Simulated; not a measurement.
# One crystal, many levels of theory: GaS (layers cut from the bulk crystal)

Aim: the gap of GaS (layers cut from the bulk crystal) at several levels of theory on one structure, with the time that each takes.

Main program and level: unnamed code; density functionals, hybrids and G0W0, plane waves, PAW.

This is a report of a sequence of runs, with most program output left out.

### Step 1. Set-up

The cell holds 8 atoms: 4 S and 4 Ga. Cell: a = 3.593 Å, b = 3.593 Å, c = 47.900 Å, α = 90.0°, β = 90.0°, γ = 120.0°. It derives from GaS. Regions: layer 1, 4 atoms (2 S and 2 Ga); layer 2, 4 atoms (2 S and 2 Ga). Vacuum lies along c.

The structure was relaxed with PBE-D3(BJ). At the settings of the band run the largest force is still 0.08 eV/Å. The runs that relaxed it are not among those shown. The Coulomb interaction is cut off across the vacuum.

### Step 2. PBE on the 6×6×1 mesh

The cheap functional maps the bands first; the places of the edges decide which points the dearer methods must see.

This step: DFT, PBE, plane waves, PAW; PAW set soft_1.

The input, input.yaml:

```yaml
crystal:
  lattice:
    - [3.5926900727, 0.0, 0.0]
    - [-1.7963450364, 3.1113608709, 0.0]
    - [0.0, 0.0, 47.9]
  atoms:
    - { symbol: S, position: [0.6666666667, 0.3333333333, 0.3709528429] }
    - { symbol: Ga, position: [0.3333333333, 0.6666666667, 0.3937448396] }
    - { symbol: Ga, position: [0.3333333333, 0.6666666667, 0.4448805094] }
    - { symbol: S, position: [0.6666666667, 0.3333333333, 0.4675880382] }
    - { symbol: S, position: [0.3333333333, 0.6666666667, 0.5324119618] }
    - { symbol: Ga, position: [0.6666666667, 0.3333333333, 0.5551194906] }
    - { symbol: Ga, position: [0.6666666667, 0.3333333333, 0.6062551604] }
    - { symbol: S, position: [0.3333333333, 0.6666666667, 0.6290471571] }
  periodic: [true, true, false]
kpoints:
  mp_grid: { grid: [6, 6, 1] }
  band_path:
    path:
      - [0, 0, 0]
      - [0.5, 0, 0]
      - [0.3333333333333, 0.3333333333333, 0]
      - [0, 0, 0]
    npoints: 10
hamiltonian:
  xc: pbe
  pseudopotentials: { kind: paw, paw: { folder: soft_1 } }
scf:
  occupations: { method: fermi_dirac, width: 0.02 }
  n_extra_bands: 6
output:
  eigenvalues: true
  forces: true
  stress: true
  write_density: true
  write_potential: true
  elf: true
  volumetric_format: npy
```

Run with:

```sh
> dft run input.yaml --threads 4 --pin off --max-ram 17510MiB --backend cpu --events-out ev --progress --plain --runs-dir out
```

Run time: 9.1 s. Hardware: 4 threads of Arm Neoverse V2, shared host; peak memory 1 GiB.

This step gave:

```yaml
filled_bands: 38
gap: 2.079 eV
valence_top_at: k = (0.100, 0.000, 0.000)
conduction_bottom_at: M
least_direct_gap: 2.195 eV
cell_height: 47.90 Å
thickness_between_outer_atoms: 12.36 Å
ionisation_potential_top_face: 5.947 eV
electron_affinity_top_face: 3.868 eV
```

The gap is indirect, with the least direct gap 0.12 eV higher.

### Step 3. PBE+SOC on the 6×6×1 mesh

The many-body steps leave out spin-orbit coupling, so its effect is taken from a two-component run, with twice the bands.

This step: DFT, PBE with spin-orbit coupling, plane waves, PAW; PAW set soft_1.

input.yaml, as its differences from that of step 2:

```diff
@@ -19,13 +19,16 @@
     path:
-      - [0, 0, 0]
-      - [0.5, 0, 0]
-      - [0.3333333333333, 0.3333333333333, 0]
-      - [0, 0, 0]
-    npoints: 10
+      - [0.0, 0.0, 0.0]
+      - [0.5, 0.0, 0.0]
+      - [0.3333333333, 0.3333333333, 0.0]
+      - [0.1, 0.0, 0.0]
+    npoints: 1
 hamiltonian:
   xc: pbe
-  pseudopotentials: { kind: paw, paw: { folder: soft_1 } }
+  pseudopotentials: { kind: paw_fr, paw: { folder: soft_1 } }
 scf:
-  occupations: { method: fermi_dirac, width: 0.02 }
-  n_extra_bands: 6
+  occupations: { method: fixed }
+  n_extra_bands: 12
+magnetization:
+  noncollinear: true
+  spin_orbit: true
 output:
```

Wall time 49 s (4 threads); peak memory 2.9 GiB.

Numbers from this step:

```yaml
gap: 2.078 eV
valence_top_at: k = (0.100, 0.000, 0.000)
conduction_bottom_at: M
least_direct_gap: 2.194 eV
cell_height: 47.90 Å
thickness_between_outer_atoms: 12.36 Å
ionisation_potential_top_face: 5.946 eV
electron_affinity_top_face: 3.868 eV
```

The gap is that of PBE.

### Step 4. HSE06 on the 6×6×1 mesh

The screened hybrid is the usual rung above semilocal functionals: a quarter of exact exchange, cut off beyond a few ångström.

This step: DFT, HSE06, plane waves, PAW; PAW set soft_1.

input.yaml, as its differences from that of step 3:

```diff
@@ -25,17 +25,8 @@
 hamiltonian:
-  xc: pbe
-  pseudopotentials: { kind: paw_fr, paw: { folder: soft_1 } }
+  xc: hse06
+  pseudopotentials: { kind: paw, paw: { folder: soft_1 } }
 scf:
   occupations: { method: fixed }
-  n_extra_bands: 12
-magnetization:
-  noncollinear: true
-  spin_orbit: true
+  n_extra_bands: 6
 output:
   eigenvalues: true
-  forces: true
-  stress: true
-  write_density: true
-  write_potential: true
-  elf: true
-  volumetric_format: npy
```

The job ended after 3.1 min (4 threads; peak memory 9.4 GiB; 12 min of CPU time).

Numbers from this step:

```
gap                             : 2.805 eV
valence top at                  : k = (0.100, 0.000, 0.000)
conduction bottom at            : M
least direct gap                : 3.188 eV
ionisation potential (top face) : 6.528 eV
electron affinity (top face)    : 3.724 eV
```

The gap stands +0.73 eV against PBE.

### Step 5. G0W0@PBE, 6×6×1 mesh, 429 empty bands, screening to 50 eV, PAW set soft_1 files

Now the one-shot GW correction: screening in the RPA, then the self-energy of the levels asked for. This step takes PAW set soft_1 files.

This step: G0W0 on PBE, plane waves, PAW; PAW set soft_1.

input.yaml, as its differences from that of step 4:

```diff
@@ -17,11 +17,4 @@
   mp_grid: { grid: [6, 6, 1] }
-  band_path:
-    path:
-      - [0.0, 0.0, 0.0]
-      - [0.5, 0.0, 0.0]
-      - [0.3333333333, 0.3333333333, 0.0]
-      - [0.1, 0.0, 0.0]
-    npoints: 1
 hamiltonian:
-  xc: hse06
+  xc: pbe
   pseudopotentials: { kind: paw, paw: { folder: soft_1 } }
@@ -29,4 +22,8 @@
   occupations: { method: fixed }
-  n_extra_bands: 6
-output:
-  eigenvalues: true
+  convergence: { dr2_threshold: 1.0e-10 }
+gw:
+  n_empty_bands: 429
+  ecut_chi: 50.0
+  qp_bands: [v2, c2]
+  qp_kpoints: band_edges
+  screening: { model: contour_deformation }
```

Elapsed: 4.3 min, on 4 threads; peak memory 3.8 GiB.

This step gave:

```
bands summed                                 : 467
plane waves in the screening matrix          : 415
G0W0 gap on the mesh                         : 3.025 eV
k of the valence top                         : 0, 0, 0
k of the conduction bottom                   : 0, -0.5, 0
starting gap on the mesh                     : 2.108 eV
least direct G0W0 gap on the computed points : 3.517 eV
```

The gap on the mesh goes from 2.11 eV to 3.03 eV, a correction of +0.92 eV. Between the two edge states, bare exchange in place of the xc potential would open the gap by 5.78 eV, and correlation takes back 4.86 eV. The start differs from the 2.08 eV found before because this mesh misses an edge.

### Step 6. The ladder

Times are wall times on 4 threads of Arm Neoverse V2, shared host, good to a factor of about two. G0W0 rows are gaps on the mesh, lowered by the amount that the mesh misses the start's edges, a rough step that assumes the same correction there, and left as they are where G0W0 moved an edge. Each GW time includes its own self-consistent start, and the row with a band path holds that path's cost.

```csv
level,mesh,"empty bands, cutoff",gap (eV),least direct gap (eV),time
PBE,6×6×1,-,2.08,2.20,9.1 s
PBE+SOC,6×6×1,-,2.08,2.19,49 s
HSE06,6×6×1,-,2.80,3.19,3.1 min
G0W0@PBE,6×6×1,"429, 50 eV",3.00,-,4.3 min
```

### Step 7. What came out

- PBE: 2.08 eV
- PBE+SOC: 2.08 eV
- HSE06: 2.80 eV
- G0W0@PBE: 3.00 eV (467 bands)
- how G0W0 is read: gap on the mesh, lowered by the amount that the mesh misses the start's edges, a rough step that assumes the same correction there
- known limits: not at the basis limit; coarse mesh for a sheet; no spin-orbit coupling

**Reading.** The lowest rung within 0.25 eV of G0W0@PBE is HSE06 (2.80 eV). Of the functionals, HSE06 lies nearest G0W0@PBE (−0.19 eV). Spin-orbit coupling changes the PBE gap by −0.001 eV; only rows marked SOC hold it. Bands and cutoff are finite, so the gap is not at the basis limit. The miss can reach some tenths of an eV and take either sign; the mesh is an error of its own. The mesh in the plane is coarse for a sheet; gap and any exciton binding can still move on denser ones.

[Paths, hosts, dates, memory and timing lines, banners, echoed tables and standing remarks are left out of the program output.]

[Logs are printed without paths, hosts, clocks, repeated set-up lines and the standing remarks that a program may print on its own settings, such as how far it seeks lower states.]

[Runs of the session that timed out or met a known fault of the program may be left out.]

[Cells called generated may have been cut or substituted from an entry of the Crystallography Open Database or the Materials Project.]

[Hosts, paths, dates, database ids (printed as entryN), source tags and the programs' standing remarks are cut or masked in the printed files.]
